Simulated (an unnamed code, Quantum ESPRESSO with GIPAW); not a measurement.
# Li2CO3 (Zabuyelite): reducing one 7Li shielding tensor by hand

A GIPAW calculation (PBEsol, plane-wave PAW, Quantum ESPRESSO with GIPAW in a patched development version; no macroscopic shape term) gives this shielding tensor, in ppm and Cartesian axes, for one Li site of Li2CO3 (Zabuyelite) (atom 9; LiO4; site symmetry 1):

```
     82.070       -0.337        0.799
      1.529       82.712        0.521
      0.621        0.743       78.855
```

The cell is the C2/c form of a database entry, atoms relaxed, static and at 0 K.

Reference lines, from the same functional and files: 7Li: δ = (87.41 − σ), zero at aqueous Li+, fitted to 7 measured values, from Li2O, Li2S, Li2Si2O5, LiBr, LiCl, LiF and LiPF6, with a scatter of 1.0 ppm r.m.s. (this compound left out), with σ taken with the shape term of a sphere (6.5 ppm here). Kinds of site that fitted badly were split off after the misses were seen, so the scatter is that of the points kept.

**Task.** Find the isotropic shielding, the principal values, span and skew, and the reduced anisotropy and asymmetry, and turn them into shifts.

1. The isotropic value is a third of the trace: (82.070 + 82.712 + 78.855) / 3 = 81.21 ppm.

2. Line positions depend to first order on the symmetric part alone, (σ + σᵀ)/2. The antisymmetric part, at most 0.93 ppm here, drops out. Less the isotropic value, the symmetric part is

```
      0.858        0.596        0.710
      0.596        1.500        0.632
      0.710        0.632       -2.357
```

3. For this traceless matrix D, let p = tr(D²)/6 = 1.843 and q = det(D)/2 = -1.379. With φ = arccos(q / p^(3/2)) / 3 = 41.15°, the eigenvalues are 2√p cos(φ + 120°·m): 2.04, 0.53 and -2.57. So σ11 = 78.64, σ22 = 81.74 and σ33 = 83.26 ppm.

4. Span Ω = σ33 − σ11 = 4.61 ppm. Skew κ = 3(σ_iso − σ22)/Ω = -0.34.

5. In the Haeberlen order, zz is the value farthest from σ_iso (78.64), yy the nearest (81.74). The reduced anisotropy is σ_zz − σ_iso = -2.57 ppm and η = (σ_yy − σ_xx)/(σ_zz − σ_iso) = 0.59.

6. On the shift scale δ = (87.41 − σ − 6.50): δ_iso = -0.30 ppm, δ11 = 2.27, δ22 = -0.83, δ33 = -2.35 ppm. From the shielding alone, a static powder pattern of a rigid site has its edges at δ11 and δ33 and its peak at δ22; the quadrupolar coupling of this nucleus reshapes it and can swamp it. The line's scatter, 1.0 ppm, is the least error to expect on δ_iso. The sphere's term is a rough estimate taken as isotropic; its anisotropy can move the principal values by a few ppm, most in hexagonal and trigonal cells, where this build's susceptibility is unreliable.

Measured cost of this study's runs, whether or not they are used above (PBEsol, Li2CO3, 12 atoms, k-mesh 4×4×3, cutoff 55 Ry), all on 8 MPI ranks of Arm Neoverse V1, shared host:

| program | run | wall time |
| --- | --- | --- |
| Quantum ESPRESSO | SCF | 75 s |
| Quantum ESPRESSO's gipaw.x | NMR shieldings | 8.1 min |

Each time is that of one step. Some steps read the files of earlier runs, which need not all be listed here.

[Banner, clock, file and message-heading lines were taken out of the pw.x and gipaw.x logs.]

[Logs are printed without paths, hosts, clocks, repeated set-up lines and the standing remarks that a program may print on its own settings, such as how far it seeks lower states.]

[Hosts, paths, dates, database ids (printed as entryN), source tags and the programs' standing remarks are cut or masked in the printed files.]

[This study's Quantum ESPRESSO runs used a patched development version (8.0dev).]
